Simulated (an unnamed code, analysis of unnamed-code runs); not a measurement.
# monolayer As2Se3 with As_Se (site 1), part 2 of 2

Question: what does As_Se (site 1) cost in monolayer As2Se3, which spin state does it take, and where do its states lie against the vacuum level? Model: a cell of 30 host atoms with 1 Se taken out and 1 As put in, with vacuum above and below.

unnamed code; plane-wave PAW DFT, PBE; supercells relaxed in a periodic cell with vacuum, the primitive cell and the final single points with the Coulomb interaction cut along the normal.

So far. Step 4 (Band edges against the vacuum level): No search for the edges ended, so they are those of this mesh alone, and the true gap can be smaller. The valence top lies 5.60 eV and the conduction bottom 3.71 eV below the vacuum level: a gap of 1.89 eV.

### 5. Relaxing the neutral defect

Level of this step: plane-wave PAW DFT, PBE, fully periodic cell with vacuum; relaxation of a defect in a monolayer at fixed charge, a uniform background where charged; PAW set soft_1 (unnamed code).

Atoms start from random displacements, so no symmetry is imposed. The relaxation runs in a plain periodic cell, 17 Å high against 33 Å with the cut-off, with 14 Å between the perfect sheet and its image; that is cheaper, but a defect with a dipole feels the field of its images there. The electron count is odd, and the moment is held at 1 μB.

The input, q0_M1.relax/input.yaml:

```yaml
crystal:
  lattice:
    - [13.64126784, 0.05624878, 0.0]
    - [-0.0483414, 12.06009517, 0.0]
    - [0.0, 0.0, 17.0]
  atoms:
    - { symbol: As, position: [0.00090406, 0.00065831, 0.46092027] }
    - { symbol: As, position: [0.16757073, 0.50065831, 0.53907973] }
    - { symbol: As, position: [0.16756017, 0.78092574, 0.53901295] }
    - { symbol: As, position: [0.0008935, 0.28092574, 0.46098705] }
    - { symbol: Se, position: [0.11716414, 0.85934821, 0.41502523] }
    - { symbol: Se, position: [0.2838308, 0.35934821, 0.58497477] }
    - { symbol: Se, position: [0.28381616, 0.9222199, 0.58489265] }
    - { symbol: Se, position: [0.1171495, 0.4222199, 0.41510735] }
    - { symbol: Se, position: [0.10495964, 0.14075459, 0.52450584] }
    - { symbol: Se, position: [0.2716263, 0.64075459, 0.47549416] }
    - { symbol: As, position: [0.33423739, 0.00065831, 0.46092027] }
    - { symbol: As, position: [0.50090406, 0.50065831, 0.53907973] }
    - { symbol: As, position: [0.5008935, 0.78092574, 0.53901295] }
    - { symbol: As, position: [0.33422684, 0.28092574, 0.46098705] }
    - { symbol: Se, position: [0.45049747, 0.85934821, 0.41502523] }
    - { symbol: Se, position: [0.61716414, 0.35934821, 0.58497477] }
    - { symbol: Se, position: [0.6171495, 0.9222199, 0.58489265] }
    - { symbol: As, position: [0.45048283, 0.4222199, 0.41510735] }
    - { symbol: Se, position: [0.43829297, 0.14075459, 0.52450584] }
    - { symbol: Se, position: [0.60495964, 0.64075459, 0.47549416] }
    - { symbol: As, position: [0.66757073, 0.00065831, 0.46092027] }
    - { symbol: As, position: [0.83423739, 0.50065831, 0.53907973] }
    - { symbol: As, position: [0.83422684, 0.78092574, 0.53901295] }
    - { symbol: As, position: [0.66756017, 0.28092574, 0.46098705] }
    - { symbol: Se, position: [0.7838308, 0.85934821, 0.41502523] }
    - { symbol: Se, position: [0.95049747, 0.35934821, 0.58497477] }
    - { symbol: Se, position: [0.95048283, 0.9222199, 0.58489265] }
    - { symbol: Se, position: [0.78381616, 0.4222199, 0.41510735] }
    - { symbol: Se, position: [0.7716263, 0.14075459, 0.52450584] }
    - { symbol: Se, position: [0.93829297, 0.64075459, 0.47549416] }
basis:
  ecutwfc: 420
  xc_grid: 2
hamiltonian:
  xc: pbe
  pseudopotentials: { kind: paw, paw: { folder: soft_1 } }
kpoints:
  mp_grid: { grid: [1, 1, 1] }
magnetization:
  spin_polarized: true
  initial_magnetization: 1
  spin_locking: { lock_magnetization: hard }
scf:
  occupations: { method: fixed }
  max_iter: 100
output:
  forces: true
relax:
  f_tol: 0.02
  max_steps: 80
  random_displacement: { amplitude: 0.08, seed: 8492 }
```

On the command line:

```bash
> dft run input.yaml --threads 32 --pin off --max-ram 84787MiB --backend cuda --events-out ev --progress --plain --runs-dir out --max-vram 78GiB
```

Numbers of over 12 decimals in the logs are rounded to 6 here.

What it wrote:

```text
[... repeated set-up lines and file paths are left out, and long positions are rounded to six places ...]
[...]
Crystal: 30 atoms, lattice volume = 2796.801 Å³
Basis set: ecut = 420 eV, 54705 PW (Γ), exchange–correlation on 192×162×240 points (8 copies of the dense FFT grid, shifted against one another)
Bands: 281, of which v1, the nominal top of the filled ones, is band 234 counted from 1 (233 counted from 0)
Symmetry: 1 space group operations
k-points: 1
[...]
Starting moments: Σ|m| = 1 μB on 30 of 30 sites
[...]
iter 1 solved again at ethr=1.82e-3 eV; its pass at ethr=3.10e-3 eV (dr2=8.48e0 eV) is discarded
SCF iter   1: F=—  HF=-156107.351363 eV  |F-HF|=—  |Δ(HF+E_count)|=         —  Δρ=8.30e-3 (↑8.30e-3 ↓8.17e-3)  dr2=8.46e0  dr2_m=1.38e-1  M=1.000 μB ∫|m|=1.012 μB  β_m=0.30  ethr=1.82e-3  ⟨swp⟩=1.0  Hψ=2290  notcnv=0  defer=78
[...]
spin=Collinear: Resta preconditioning applied to the charge; magnetization (m = ρ↑ − ρ↓) channel mixes plain (no charge-response kernel on spin).
SCF iter   2: F=—  HF=-156105.962988 eV  |F-HF|=—  |Δ(HF+E_count)|=    1.39e0  Δρ=5.41e-3 (↑5.41e-3 ↓5.30e-3)  dr2=2.36e0  dr2_m=7.27e-2  M=1.000 μB ∫|m|=1.027 μB  β_m=0.44  ethr=1.81e-3  ⟨swp⟩=2.5  Hψ=599  notcnv=0  defer=89
[...]
SCF iter  12: F=-156105.672514 eV  HF=-156105.672514 eV  |F-HF|=1.26e-7  |Δ(HF+E_count)|=   4.85e-7  Δρ=1.28e-6 (↑9.42e-7 ↓1.28e-6)  dr2=2.05e-7  dr2_m=1.94e-8  M=1.000 μB ∫|m|=1.163 μB  ethr=1.37e-10  ⟨swp⟩=3.0  Hψ=1496  notcnv=0
SCF 1 converged in 12 iterations: F = -156105.672514 eV  dr2 = 2.05e-7
[...]
relax step   1: F+E_penalty+E_count = -156105.67251390 eV  Δ(F+E_penalty+E_count) = +0.000e0 eV  max|allowed force component| = 1.614e0 eV/Å  Δτ_max = 0.0000 Å  (12 SCF iters, dr2 threshold 1.00e-5 eV, accepted)
[...]
relax step   2: F+E_penalty+E_count = -156106.25720387 eV  Δ(F+E_penalty+E_count) = -5.847e-1 eV  max|allowed force component| = 5.792e-1 eV/Å  Δτ_max = 0.1933 Å  (9 SCF iters, dr2 threshold 1.00e-4 eV, accepted)
relax step   3: F+E_penalty+E_count = -156106.53809541 eV  Δ(F+E_penalty+E_count) = -2.809e-1 eV  max|allowed force component| = 1.464e-1 eV/Å  Δτ_max = 0.2000 Å  (10 SCF iters, dr2 threshold 2.10e-5 eV, accepted)
relax step   4: F+E_penalty+E_count = -156106.55430814 eV  Δ(F+E_penalty+E_count) = -1.621e-2 eV  max|allowed force component| = 1.207e-1 eV/Å  Δτ_max = 0.1153 Å  (10 SCF iters, dr2 threshold 1.37e-6 eV, accepted)
relax step   5: F+E_penalty+E_count = -156106.57302846 eV  Δ(F+E_penalty+E_count) = -1.872e-2 eV  max|allowed force component| = 2.769e-2 eV/Å  Δτ_max = 0.0731 Å  (9 SCF iters, dr2 threshold 9.32e-7 eV, accepted)
[...]
relax step   6: F+E_penalty+E_count = -156106.57435559 eV  Δ(F+E_penalty+E_count) = -1.327e-3 eV  max|allowed force component| = 1.629e-2 eV/Å  Δτ_max = 0.0231 Å  (10 SCF iters, accepted)
SCF converged after 10 iterations
[...]
E_nonlocal   = -11121.677727
  E_hartree    = 140564.453380
  E_xc         = -2340.889185
  E_vxc        = -2464.728033  (∫ρ·V_xc dr)
  E_paw        = -62390.834808  (= ΣΔE_a)
  E_vpaw       = -4670.212269  (= ΣTr[D̂ρ^β])
  E_aug_tail   = -0.006680  (compensation charges beyond the density's cutoff)
  E_ewald      = 56556.201313
  E_smearing   = -0.000000  (= −TS)
  E_closure    = 0.000000  (closes the sum)
  Σ components = -156106.574356   (vs F -156106.574356, Δ=0.00e0)
--- Forces (eV/Å), atoms counted from 1 ---
  atom   1  As     0.00348676     0.00424830    -0.00597522
  atom   2  As    -0.00720265    -0.00380428     0.00336870
  atom   3  As     0.00509893    -0.00206685    -0.00377500
  atom   4  As    -0.00428241     0.00480418    -0.00212056
  atom   5  Se     0.00066177    -0.00104777    -0.00258405
  atom   6  Se     0.00676041    -0.00988661    -0.00601660
  atom   7  Se    -0.00263604    -0.00614664     0.00193455
  atom   8  Se    -0.00061375     0.00335004    -0.00029870
  atom   9  Se     0.00014522    -0.00711366     0.00472306
  atom  10  Se     0.00676136     0.00605752    -0.00605563
  atom  11  As     0.00477587    -0.00179194     0.00533872
  atom  12  As     0.00625563    -0.01239763    -0.01027732
  atom  13  As     0.00498267     0.00548592    -0.00026736
  atom  14  As     0.00001475     0.00308280    -0.00574822
  atom  15  Se    -0.00181753     0.01239249    -0.00224144
  atom  16  Se     0.00206826     0.00431885    -0.00080979
  atom  17  Se    -0.00673941    -0.00828347     0.00015530
  atom  18  As    -0.00739405     0.00542216     0.01629509
  atom  19  Se    -0.00105239    -0.00622832    -0.00070408
  atom  20  Se     0.00604519     0.00490665     0.00455641
  atom  21  As    -0.00384252    -0.00333599     0.00532636
  atom  22  As    -0.00431595    -0.00095576    -0.00052981
  atom  23  As     0.00382471     0.00460048    -0.00400211
  atom  24  As    -0.00958995     0.00303293    -0.00028608
  atom  25  Se    -0.00770357     0.01044577    -0.00181259
  atom  26  Se    -0.00123244    -0.00613861    -0.00143591
  atom  27  Se    -0.00048186    -0.00448143     0.00980086
  atom  28  Se     0.00123618     0.00563608     0.00704401
  atom  29  Se     0.00485125    -0.00260001    -0.00309313
  atom  30  Se     0.00193776    -0.00150458    -0.00050320
  max |Σ_I F_I| component: 6.26e-6 eV/Å
--- Relaxed structure (6 steps of the walk, 6 accepted, 0 SCFs on fresh bases) ---
  F+E_penalty+E_count = -156106.57435559 eV   max|allowed force component| = 1.629e-2 eV/Å
  atoms:
    - { symbol: As, position: [0.003397, -9.232203684466518e-5, 0.457296] }
    - { symbol: As, position: [0.169891, 0.498471, 0.541459] }
    - { symbol: As, position: [0.168806, 0.781400, 0.539725] }
    - { symbol: As, position: [0.002674, 0.282176, 0.457287] }
    - { symbol: Se, position: [0.118141, 0.855505, 0.414501] }
    - { symbol: Se, position: [0.284139, 0.355556, 0.583779] }
    - { symbol: Se, position: [0.282222, 0.925203, 0.584268] }
    - { symbol: Se, position: [0.116583, 0.427280, 0.416005] }
    - { symbol: Se, position: [0.103307, 0.141399, 0.522547] }
    - { symbol: Se, position: [0.272349, 0.639288, 0.477478] }
    - { symbol: As, position: [0.336259, -0.001708, 0.459497] }
    - { symbol: As, position: [0.504369, 0.500864, 0.543304] }
    - { symbol: As, position: [0.504184, 0.782639, 0.543518] }
    - { symbol: As, position: [0.339636, 0.281201, 0.458816] }
    - { symbol: Se, position: [0.449418, 0.852271, 0.418024] }
    - { symbol: Se, position: [0.617727, 0.356650, 0.587590] }
    - { symbol: Se, position: [0.616419, 0.931059, 0.583419] }
    - { symbol: As, position: [0.464375, 0.419444, 0.415555] }
    - { symbol: Se, position: [0.440473, 0.139301, 0.521696] }
    - { symbol: Se, position: [0.606217, 0.642792, 0.479241] }
    - { symbol: As, position: [0.667896, 0.000273, 0.457204] }
    - { symbol: As, position: [0.835181, 0.501522, 0.540562] }
    - { symbol: As, position: [0.835523, 0.782635, 0.540023] }
    - { symbol: As, position: [0.666413, 0.285196, 0.461004] }
    - { symbol: Se, position: [0.782719, 0.855828, 0.415284] }
    - { symbol: Se, position: [0.947933, 0.354878, 0.581916] }
    - { symbol: Se, position: [0.950889, 0.926888, 0.582130] }
    - { symbol: Se, position: [0.778868, 0.430066, 0.416108] }
    - { symbol: Se, position: [0.770253, 0.141310, 0.520663] }
    - { symbol: Se, position: [0.936916, 0.641648, 0.475506] }
```

Wall time 6.9 s (1 × NVIDIA GB200 with 32 threads of Arm Neoverse V2, shared host); peak memory 1.6 GiB.

In the next tables energies count from the displaced start, and moves from the positions in the input.

Relaxation path:

```tsv
step	energy less that of the first step (eV)	largest force component (eV/Å)
1	0.0000	1.6142
2	-0.5847	0.5792
3	-0.8656	0.1464
4	-0.8818	0.1207
5	-0.9005	0.0277
6	-0.9018	0.0163
```

The atoms that moved most (Å, from the sites as typed, ahead of the random displacement, the mean shift of all atoms taken out):

```tsv
atom	dx	dy	dz	length
As18	0.177	-0.036	0.010	0.181
Se28	-0.080	0.091	0.020	0.123
Se17	-0.023	0.104	-0.022	0.108
Se15	-0.027	-0.088	0.054	0.107
Se26	-0.047	-0.057	-0.049	0.089
As13	0.033	0.018	0.079	0.087
As12	0.035	0.000	0.074	0.082
As14	0.062	0.001	-0.034	0.071
```

The relaxed structure:

```xyz
30
Lattice="13.6413 0.0562 0.0000 -0.0483 12.0601 0.0000 0.0000 0.0000 17.0000" Properties=species:S:1:pos:R:3
As    0.0464   -0.0009    7.7741
As    2.2934    6.0212    9.2048
As    2.2650    9.4333    9.1754
As    0.0228    3.4033    7.7739
Se    1.5702   10.3241    7.0465
Se    3.8588    4.3041    9.9243
Se    3.8051   11.1739    9.9326
Se    1.5696    5.1596    7.0722
Se    1.4024    1.7111    8.8834
Se    3.6843    7.7252    8.1172
As    4.5871   -0.0017    7.8115
As    6.8560    6.0688    9.2361
As    6.8398    9.4671    9.2398
As    4.6195    3.4104    7.7999
Se    6.0895   10.3037    7.1063
Se    8.4094    4.3360    9.9890
Se    8.3637   11.2633    9.9181
As    6.3143    5.0846    7.0645
Se    6.0018    1.7047    8.8689
Se    8.2385    7.7862    8.1471
As    9.1110    0.0409    7.7724
As   11.3687    6.0954    9.1895
As   11.3597    9.4856    9.1803
As    9.0769    3.4770    7.8370
Se   10.6359   10.3654    7.0598
Se   12.9138    4.3332    9.8926
Se   12.9265   11.2319    9.8962
Se   10.6040    5.2305    7.0739
Se   10.5004    1.7475    8.8512
Se   12.7498    7.7911    8.0837
```

Neighbours of the ideal centre at the end:

```tsv
atom	distance (Å)
As18	0.193
As14	2.394
As12	2.488
As24	3.466
Se20	3.575
Se10	3.726
Se6	3.744
Se16	3.798
```

With the common shift of the atoms taken out, the largest displacement is 0.18 Å, and the sheet with its defect is 0.05 Å thicker than the perfect one.

### 6. Energies and states on the vacuum scale

Single points with the cut-off give energies without the images along the normal, and levels against the vacuum; the images in the plane remain.

The cell differs from the one that the last finished run ended in (c 17.000 → 33.000 Å).

The input, q0_M1.point.pbe/input.yaml:

```yaml
crystal:
  lattice:
    - [13.64126784, 0.05624878, 0.0]
    - [-0.0483414, 12.06009517, 0.0]
    - [0.0, 0.0, 33.0]
  atoms:
    - { symbol: As, position: [0.0033974, -9.232e-05, 0.47800092] }
    - { symbol: As, position: [0.16989134, 0.49847133, 0.52135744] }
[... 7 atom lines left out ...]
    - { symbol: Se, position: [0.27234851, 0.63928845, 0.48839785] }
[... 1 atom line left out ...]
    - { symbol: As, position: [0.50436932, 0.50086406, 0.52230796] }
[... 1 atom line left out ...]
    - { symbol: As, position: [0.33963553, 0.28120075, 0.47878404] }
[... 3 atom lines left out ...]
    - { symbol: As, position: [0.46437469, 0.41944375, 0.45649829] }
[... 1 atom line left out ...]
    - { symbol: Se, position: [0.60621719, 0.64279199, 0.48930596] }
[... 3 atom lines left out ...]
    - { symbol: As, position: [0.66641272, 0.28519598, 0.47991122] }
[... 5 atom lines left out ...]
    - { symbol: Se, position: [0.93691615, 0.64164769, 0.48738201] }
  periodic: [true, true, false]
basis:
  ecutwfc: 420
  xc_grid: 2
hamiltonian:
  xc: pbe
  pseudopotentials: { kind: paw, paw: { folder: soft_1 } }
kpoints:
  mp_grid: { grid: [1, 1, 1] }
magnetization:
  spin_polarized: true
  initial_magnetization: 1
  spin_locking: { lock_magnetization: hard }
scf:
  occupations: { method: fixed }
  max_iter: 100
output:
  forces: true
  eigenvalues: true
  eigenstates: { localisation: true }
  populations: true
  band_densities: [{ bands: [v1, v1] }, { bands: [c1, c1] }]
  write_density: true
  write_potential: true
  volumetric_format: npy
checkpoint:
  write: "../q0_M1.point.pbe.run"
  compress: false
  write_wavefunctions: false
  write_every: 100000
```

What it wrote:

```text
[...]
Crystal: 30 atoms, lattice volume = 5429.084 Å³
Basis set: ecut = 420 eV, 106123 PW (Γ), exchange–correlation on 192×162×450 points (8 copies of the dense FFT grid, shifted against one another)
Bands: 281, of which v1, the nominal top of the filled ones, is band 234 counted from 1 (233 counted from 0)
[...]
k-points: 1
[...]
SCF iter   2: F=—  HF=-156106.823724 eV  |F-HF|=—  |Δ(HF+E_count)|=    1.43e0  Δρ=3.76e-3 (↑3.76e-3 ↓3.67e-3)  dr2=2.04e0  dr2_m=7.13e-2  M=1.000 μB ∫|m|=1.162 μB  β_m=0.40  ethr=1.78e-3  ⟨swp⟩=3.0  H [...]
[...]
SCF iter  16: F=—  HF=-156106.574092 eV  |F-HF|=—  |Δ(HF+E_count)|=   1.14e-8  Δρ=2.10e-7 (↑1.67e-7 ↓2.10e-7)  dr2=5.77e-9  dr2_m=1.26e-9  M=1.000 μB ∫|m|=1.160 μB  β_m=0.54  ethr=5.01e-12  ⟨swp⟩=9.0  [...]
SCF iter  17: F=-156106.574092 eV  HF=-156106.574092 eV  |F-HF|=6.40e-10  |Δ(HF+E_count)|=   5.41e-9  Δρ=7.54e-8 (↑7.06e-8 ↓7.54e-8)  dr2=6.74e-10  dr2_m=1.51e-10  M=1.000 μB ∫|m|=1.160 μB  ethr=1.23e [...]
SCF 1 converged in 17 iterations: F = -156106.574092 eV  dr2 = 6.74e-10
[...]
SCF converged after 17 iterations
[...]
--- Löwdin populations: 30 sites ---
[...]
spilling = 0.003175 (of n_electrons = 467.000000)
--- Band densities, each state counted as filled ---
[...]
```

Elapsed: 7.1 s, on 1 × NVIDIA GB200 with 32 threads; peak memory 2.7 GiB; 37 s of CPU time.

With the cut-off the largest force on the relaxed structure is 0.019 eV/Å, so the structure stays at rest.

States next to the filling edge at the first k-point, on the run's own zero (eigenstates.tsv). The participation number counts the atoms that a state is spread over, of 30; bands count from 0.

```tsv
spin	band	energy (eV)	occupation	participation	largest share on	share
down	227	-5.805	1.00	14.6	Se26	0.11
down	228	-5.775	1.00	13.0	Se8	0.16
down	229	-5.715	1.00	20.0	Se20	0.11
down	230	-5.663	1.00	16.2	Se28	0.10
down	231	-5.603	1.00	20.0	Se30	0.09
down	232	-5.487	1.00	13.4	Se6	0.16
down	233	-4.737	0.00	3.1	As18	0.55
down	234	-3.626	0.00	25.7	As1	0.05
down	235	-3.320	0.00	22.5	As1	0.08
down	236	-3.280	0.00	20.9	As22	0.08
down	237	-3.252	0.00	23.2	As21	0.09
up	228	-5.789	1.00	12.9	Se7	0.16
up	229	-5.753	1.00	19.7	Se10	0.11
up	230	-5.682	1.00	17.4	Se27	0.10
up	231	-5.623	1.00	18.6	Se20	0.11
up	232	-5.551	1.00	13.5	As18	0.15
up	233	-5.451	1.00	7.3	As18	0.33
up	234	-3.636	0.00	26.1	As22	0.05
up	235	-3.330	0.00	22.5	As1	0.08
up	236	-3.287	0.00	20.7	As22	0.08
up	237	-3.273	0.00	21.9	As24	0.09
up	238	-3.216	0.00	21.3	As13	0.10
```

Under PBE at the zone centre alone, the highest filled state is spin up, spread over 7 of 30 atoms, and the lowest empty one, 0.71 eV above it, is spin down, spread over 3 of 30 atoms.

The largest moments in the atoms' spheres: As18 0.31, Se16 0.04, Se19 0.03, Se29 0.03, As24 0.01, As14 -0.01 μB.

Formation energy from total energies, with Se (trigonal (grey) selenium) and As (grey arsenic (A7)) as references:

```tsv
total moment (μB)	formation energy (eV)
1	1.21
```

At the limits that the elements set: 1.02 eV (As-rich) and 1.49 eV (Se-rich); other compounds of these elements are not counted.

Levels in the gap that spread over about a quarter of the atoms at most (wider ones, and those within about 0.1 eV of an edge, are left out):

```tsv
spin	occupation	above the perfect sheet's valence top (eV)	atoms it spreads over
down	0.00	0.86	3.1
up	1.00	0.15	7.3
```

### 7. Summary of results

| Property | Result |
| --- | --- |
| valence top of the perfect sheet below vacuum | 5.60 eV |
| gap of the perfect sheet (PBE), on this mesh alone | 1.89 eV |
| largest displacement, common shift taken out | 0.18 Å |
| atoms nearest to the centre | As 0.19, As 2.39, As 2.49, As 3.47, Se 3.57, Se 3.73, Se 3.74 Å |
| formation energy, elements as references (PBE) | 1.21 eV |
| moment of the lowest state among those obtained | 1 μB |
| levels over 0.1 eV inside the gap, on about a quarter of the atoms or fewer | 2 |
| further levels over 0.1 eV inside the gap, spread wider | 1 |

Under PBE the neutral defect costs 1.21 eV against the perfect sheet and the elements' reference phases, with the moment held at 1 μB, the only one obtained. 2 localised Kohn–Sham levels lie inside the gap, counting those on about a quarter of the atoms or fewer and clear of the band edges; the highest filled one is 0.15 eV above the valence top; the lowest empty one is 1.03 eV below the conduction bottom. 1 more level lies inside the gap, spread over more atoms. Keep in mind: the images lie 12.1 Å apart in the plane; semilocal functionals make the gap too small and spread bound carriers; Kohn–Sham levels are not transition levels, and excitons, strong in sheets, are left out; a free-standing sheet, no substrate.

[Logs are printed without paths, hosts, clocks, repeated set-up lines and the standing remarks that a program may print on its own settings, such as how far it seeks lower states.]

[Hosts, paths, dates, database ids (printed as entryN), source tags and the programs' standing remarks are cut or masked in the printed files.]

[Maps of the electrostatic potential energy from the unnamed code leave out the sawtooth potential of an applied field or a dipole correction, so their vacuum need not be flat.]
